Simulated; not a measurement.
# ZnS (F-43m): Br_S, q = −1, part 2 of 2

How does the lattice of ZnS (F-43m) respond to Br_S at charge −1, and which states lie at the filling edge? The model is a cell of 54 host atoms with 1 S taken out and 1 Br put in.

Plane-wave PAW DFT, r2SCAN; relaxation and single points of a defect supercell at fixed charge in a uniform background.

So far: The starting structure; Geometry, r2SCAN.

## 2. Geometry, r2SCAN (continued)

Level of this step: plane-wave PAW DFT, r2SCAN; relaxation of all atoms of a defect supercell at fixed charge in a uniform background; PAW set soft_1.

The steps of the relaxation:

```
step  energy less that of the first step (eV)  largest force component (eV/Å)
   1                                   0.0000                          1.5356
   2                                  -0.9716                          0.6988
   3                                  -1.3181                          0.0563
   4                                  -1.3289                          0.0595
   5                                  -1.3352                          0.0678
   6                                  -1.3577                          0.1801
   7                                  -1.4394                          0.2582
   8                                  -1.5211                          0.1990
   9                                  -1.4906                          0.4807
  10                                  -1.5707                          0.0760
  11                                  -1.5809                          0.0647
  12                                  -1.5837                          0.0607
  13                                  -1.5876                          0.0160
  14                                  -1.5876                          0.0161
```

Relaxation step 9 was tried and not accepted.

The atoms that moved most (Å, from the sites as typed, ahead of the random displacement, the mean shift of all atoms taken out):

```
atom      dx      dy      dz  length
Zn35   0.623   0.622   0.623   1.079
Zn17   0.088  -0.123  -0.123   0.195
Zn33  -0.123  -0.123   0.089   0.195
Zn29  -0.123   0.087  -0.123   0.194
 S16   0.028  -0.099   0.029   0.107
 S28  -0.098   0.029   0.030   0.106
 S12   0.029   0.029  -0.097   0.106
Br10   0.055   0.056   0.055   0.096
```

The largest force component ends at 0.0161 eV/Å, within the tolerance of 0.02 eV/Å. The energy fell by 1.59 eV, counted from the randomly displaced start.

Neighbours of Br10 at the end:

```
atom  distance (Å)
Zn29         2.561
Zn17         2.562
Zn33         2.562
Zn35         3.317
 S16         3.777
 S12         3.777
 S28         3.777
  S6         3.824
 S48         3.824
 S22         3.824
 S26         3.824
 S52         3.825
 S14         3.825
```

## 3. Levels and charges at this geometry

Defect states can disperse in a cell of this size, so the energy is taken again at a 2×2×2 shifted mesh, on the relaxed structure. This run also reports how far each state near the gap is spread, and the spin density at the nuclei.

The sampling is now a 2×2×2 shifted mesh.

qm1_M2.point/input.yaml reads:

```yaml
crystal:
  checkpoint: "../qm1_M2.relax.run"
  host: checkpoint
total_charge: -1
basis:
  ecutwfc: 500
  xc_grid: 2
hamiltonian:
  xc: r2scan
  pseudopotentials: { kind: paw, paw: { folder: soft_1 } }
kpoints:
  mp_grid: { grid: [2, 2, 2], shift: [0.5, 0.5, 0.5] }
magnetization:
  spin_polarized: true
  initial_magnetization: 2
  spin_locking: { lock_magnetization: hard }
scf:
  occupations: { method: fermi_dirac, width: 0.01 }
  max_iter: 60
output:
  forces: true
  eigenvalues: true
  charged_corrections:
    epsilon: 6.09
    static_epsilon: 9.21
    defect_position: [0.25, 0.583333, 0.583333]
  eigenstates: { localisation: true }
  populations: true
  efg: {}
checkpoint:
  read: "../qm1_M2.relax.run"
  write: "../qm1_M2.point.run"
  compress: false
  write_wavefunctions: false
  write_every: 100000
```

Command:

```console
dft run input.yaml --threads 4 --pin off --max-ram 15073MiB --backend cpu --events-out ev --progress --plain --runs-dir out
```

Numbers of over 12 decimals in the logs are rounded to 6 here.

What it wrote:

```text
[...]
crystal.checkpoint: the structure is that of <dir>, a `relax` run, at its step 14: its result, under r2scan at a charge of -1 e; 54 atoms read, 0 with a starting moment; crystal.structure_sha256 for this input is
[...]
Crystal: 54 atoms, lattice volume = 1057.178 Å³
Basis set: ecut = 500 eV, 26813 PW (Γ), exchange–correlation on 180×180×180 points (8 copies of the dense FFT grid, shifted against one another)
Bands: 299, of which v1, the nominal top of the filled ones, is band 244 counted from 1 (243 counted from 0)
Symmetry: 1 space group operations
[...]
k-points: 4 of 8 (time reversal used)
[...]
Stability of the state it starts from, as read at its close in the collinear treatment: not read, because the mixer in use, unlike msr1, does not test its closes by its own steps (another_mixer); its run was given moments
Starting moments: Σ|m| = 2 μB on 54 of 54 sites; this step starts from the density that it was given
[...]
SCF iter  11: F=-116178.216492 eV  HF=-116178.216492 eV  |F-HF|=5.31e-9  |Δ(HF+E_count)|=   3.39e-7  Δρ=9.92e-7 (↑9.92e-7 ↓9.40e-7)  dr2=2.82e-8  dr2_τ=2.76e-10  dr2_m=3.38e-10  M=2.000 μB ∫|m|=2.069 μB  ethr=2.05e-11  ⟨swp⟩=18.0  Hψ=14187  notcnv=0
SCF 1 converged in 11 iterations: F = -116178.216492 eV  dr2 = 2.82e-8
[...]
this state was not tested for a lower state beside it, because the mixer in use, unlike msr1, does not test its closes by its own steps (another_mixer; see scf.mixing.algorithm and scf.lower_state_search)
SCF converged after 11 iterations
Magnetization: 2.0000 μB (245.0000 up, 243.0000 down)
Absolute magnetization: 2.0978 μB (∫|ρ↑−ρ↓|, with the PAW one-centre terms)
[...]
Per-site moments (μB) at R_I (Å): [(0.00791239, 0.959235), (0.013456, 0.957998), (0.00806142, 0.956423), [... 51 left out ...]
Free energy (F): -116178.216492 eV
[...]
Internal energy: -116178.211663 eV  (E = F + TS)
E sigma→0 (E₀):  -116178.214077 eV
Entropy (-TS):   -0.004829 eV (-0.089 meV/atom)
Fermi energy:    9.084929 (↑ 9.493986, ↓ 7.119249) eV
[...]
--- Forces (eV/Å), atoms counted from 1 ---
  atom   1  Zn     0.02658692     0.04803590     0.04711966
  atom   2  S     -0.01198990     0.00343340    -0.00101810
  [... 3 atoms left out ...]
  atom   6  S     -0.02111820    -0.04778655    -0.03208701
  [... 3 atoms left out ...]
  atom  10  Br    -0.05458606    -0.05686567    -0.05399674
  [... 3 atoms left out ...]
  atom  14  S     -0.02128791    -0.03313860    -0.05327576
  [... 2 atoms left out ...]
  atom  17  Zn     0.02732942     0.01877976     0.01964162
  [... 4 atoms left out ...]
  atom  22  S     -0.03463123    -0.05085446    -0.02307194
  [... 6 atoms left out ...]
  atom  29  Zn     0.01743762     0.03001226     0.01820553
  [... 3 atoms left out ...]
  atom  33  Zn     0.02099448     0.01793667     0.02749551
  [... 1 atom left out ...]
  atom  35  Zn     0.05437527     0.05446266     0.05310801
  [... 12 atoms left out ...]
  atom  48  S     -0.04636825    -0.01935511    -0.03768144
  [... 3 atoms left out ...]
  atom  52  S     -0.05147559    -0.03376937    -0.01958106
  [... 2 atoms left out ...]
  max |Σ_I F_I| component: 7.55e-4 eV/Å
--- PAW observables at the nuclei: V_zz in 10²¹ V/m², potentials from the cell's mean, atoms counted from 1 ---
  [... 10 lines on atoms farther from the defect left out ...]
  atom   6  S  V_zz =    +0.821436   η = 0.7793   by run symmetry: allowed
            electrostatic potential = -1632.768920 V   contact ρ = 19866.412440 e/Å³   contact ρ_s (e/Å³): all electrons +1.099579, valence +1.076937
  [... 6 lines on atoms farther from the defect left out ...]
  atom  10  Br V_zz =   -12.947810   η = 0.0033   by run symmetry: allowed
[...]
atom  14  S  V_zz =    +0.826348   η = 0.7916   by run symmetry: allowed
[...]
atom  17  Zn V_zz =    +6.981873   η = 0.1417   by run symmetry: allowed
[...]
atom  22  S  V_zz =    +0.823068   η = 0.7725   by run symmetry: allowed
[...]
atom  29  Zn V_zz =    +6.958194   η = 0.1438   by run symmetry: allowed
[...]
atom  33  Zn V_zz =    +6.982564   η = 0.1412   by run symmetry: allowed
[...]
atom  35  Zn V_zz =    +2.973007   η = 0.0028   by run symmetry: allowed
[...]
atom  48  S  V_zz =    +0.827028   η = 0.7791   by run symmetry: allowed
[...]
atom  52  S  V_zz =    +0.825915   η = 0.7878   by run symmetry: allowed
[...]
--- Charged-cell corrections in eV (Makov–Payne, q = -1.000 e, ε = 6.090 of the electrons, 9.210 with the ions) ---
[...]
E_corr1          = +0.335193  (monopole, q²α_M/2εL)
  F Makov-Payne    = n/a  (the rows are of the electrons' constant alone; dft place-levels tells what screens the charge)
[...]
--- Band table (eV; the first three rows and the last of 8) ---
[...]
[... further k-points left out ...]
--- Löwdin populations: 54 sites ---
  site symbol       q [e]    m [muB]
     0     Zn     10.6919     0.0194
     1      S      7.1426     0.0134
  [... 3 atoms left out ...]
     5      S      7.1385     0.0140
  [... 3 atoms left out ...]
     9     Br      7.6064     0.0064
  [... 3 atoms left out ...]
    13      S      7.1385     0.0140
  [... 2 atoms left out ...]
    16     Zn     10.7111     0.0302
  [... 4 atoms left out ...]
    21      S      7.1385     0.0140
  [... 6 atoms left out ...]
    28     Zn     10.7111     0.0302
  [... 3 atoms left out ...]
    32     Zn     10.7111     0.0303
  [... 1 atom left out ...]
    34     Zn     10.9449     0.2835
  [... 12 atoms left out ...]
    47      S      7.1385     0.0140
  [... 3 atoms left out ...]
    51      S      7.1385     0.0140
  [... 2 atoms left out ...]
  spilling = 0.011697 (of n_electrons = 488.000000)
```

The job ended after 8.4 min (4 threads of Arm Neoverse V1, shared host; peak memory 8.2 GiB).

Under r2SCAN at a 2×2×2 shifted mesh the largest force component on this structure is 0.08 eV/Å.

States next to the filling edge at the first k-point, on the run's own zero (eigenstates.tsv). The participation number counts the atoms that a state is spread over, of 54; bands count from 0.

```
spin  band  energy (eV)  occupation  participation  largest share on  share
down   237        4.960        1.00           30.3               S16   0.08
down   238        5.038        1.00           44.6               S36   0.04
down   239        5.154        1.00           36.8               S12   0.06
down   240        5.155        1.00           36.7               S16   0.07
down   241        5.549        1.00           38.1               S12   0.04
down   242        5.549        1.00           38.1               S16   0.04
down   243        8.683        0.00           44.1              Zn35   0.08
down   244        9.196        0.00           21.3              Zn35   0.17
down   245        9.523        0.00           49.1              Zn15   0.03
down   246        9.668        0.00           45.2               Zn9   0.05
down   247        9.839        0.00           42.7              Zn17   0.04
  up   240        5.126        1.00           38.2               S16   0.06
  up   241        5.522        1.00           38.7               S44   0.04
  up   242        5.523        1.00           38.7               S40   0.04
  up   243        8.132        1.00           10.4              Zn35   0.27
  up   244        8.849        1.00           46.9              Zn35   0.04
  up   245        9.438        1.00           49.6              Zn33   0.03
  up   246        9.600        0.00           44.5               Zn9   0.05
  up   247        9.793        0.00           43.3              Zn17   0.04
  up   248        9.793        0.00           43.4              Zn29   0.05
  up   249        9.807        0.00           38.9              Zn17   0.04
  up   250        9.841        0.00           44.2              Zn23   0.05
```

Löwdin populations of the atoms near the centre, and their excess over far atoms of the same element, which can also hold differences between inequivalent host sites (the log counts sites from 0):

```
atom  distance from the centre (Å)  electrons  excess
Br10                          0.10      7.606       -
Zn17                          2.52     10.711   0.014
Zn29                          2.52     10.711   0.014
Zn33                          2.53     10.711   0.014
Zn35                          3.42     10.945   0.248
 S48                          3.82      7.138  -0.003
  S6                          3.82      7.139  -0.003
 S52                          3.82      7.138  -0.003
```

The largest moments in the atoms' spheres: Zn35 0.11, S16 0.05, S28 0.05, S12 0.05, S34 0.03, S18 0.03 μB.

Isotropic hyperfine couplings from the contact spin densities (Fermi contact term with core polarisation, no dipolar part), the largest:

```
atom  isotope  distance from the centre (Å)  contact spin density (e/Å³)  A (MHz)
Zn35     67Zn                          3.42                         14.0    291.1
Br10     79Br                          0.10                         2.48    206.9
 S16      33S                          3.86                         1.80     45.9
 S28      33S                          3.86                         1.79     45.7
 S12      33S                          3.86                         1.79     45.6
Zn33     67Zn                          2.53                         1.75     36.3
Zn17     67Zn                          2.52                         1.75     36.2
Zn29     67Zn                          2.52                         1.74     36.2
 S34      33S                          6.58                         1.34     34.2
 S18      33S                          6.58                         1.34     34.1
```

From the caveats of place-levels on the r2SCAN run of this state at a 2×2×2 shifted mesh, each cut to its opening words:

- charge −1 (2 μB): how wide its charge is, is not read beside other atoms or cores, and a band state would take no correction
- charge −1 (2 μB): a band-filling correction moves a carrier to the host's band edge, which changes its energy by -1.108 eV
- charge −1 (2 μB): its moments are held at its close (magnetization.spin_locking), by a field of 0.406 eV a Bohr magneton, and its energy and levels are of the state that this [...]
- charge −1 (2 μB): flagged: stability check not made

## 4. What came out

| Property | Result |
| --- | --- |
| charge | −1 |
| total moment | 2.00 μB, locked in the input |
| energy gained in the first finished relaxation of this state as set up | 1.59 eV, from the randomly displaced start |
| largest displacement from the ideal sites | 1.08 Å |
| neighbours of Br10 | Zn 2.56, Zn 2.56, Zn 2.56, Zn 3.32, S 3.78, S 3.78, S 3.78, S 3.82, S 3.82, S 3.82, S 3.82, S 3.82, S 3.83 Å |
| move of Br10 off its site | 0.10 Å |
| states at the filling edge | filled in part |

At charge −1 the cell relaxes by 1.59 eV from its start (a figure that depends in part on that start) in its first finished relaxation; after the last one (r2SCAN) atoms stand up to 1.08 Å from the ideal sites. place-levels (r2SCAN) holds charge −1 at 2 μB (lowest) and 0 μB (0.07 eV over the lowest), and puts (0/−1) at 3.29 eV (with band filling) above the valence top, with a gap of 2.70 eV. The energy fell by 1.588 eV from the randomly displaced start; against the sites as typed, Zn35 ends farthest off, by 1.08 Å, once the mean shift is taken out. Against a neutral run at the same places, place-levels reads the difference in charge as wide (4.13 Å where it is widest against the cell, wide from 1.62 Å); the carrier so read can be that of either run. Under r2SCAN at a 2×2×2 shifted mesh, some levels at the filling edge are filled in part, under a smearing of 0.01 eV. Under r2SCAN at a 2×2×2 shifted mesh, the place-levels run that reads this state adds a band-filling term of -1.11 eV, which it does where it finds carriers beyond a band edge of the host. Under r2SCAN the spin or a carrier reads as spread out; as far as it is, those hyperfine couplings shrink as the cell grows and aren't those of a centre alone. What this leaves open: r2SCAN makes the gap too small and tends to spread out bound carriers.

[Logs are printed without paths, hosts, clocks, repeated set-up lines and the standing remarks that a program may print on its own settings, such as how far it seeks lower states.]

[Hosts, paths, dates, database ids (printed as entryN), source tags and the programs' standing remarks are cut or masked in the printed files.]

[A defect's name tells the site on which it was built; relaxed atoms can leave that site.]

[For some hosts the program warned that the k-mesh of the response run may be too coarse for force constants and the static dielectric constant; such warnings are not shown here.]
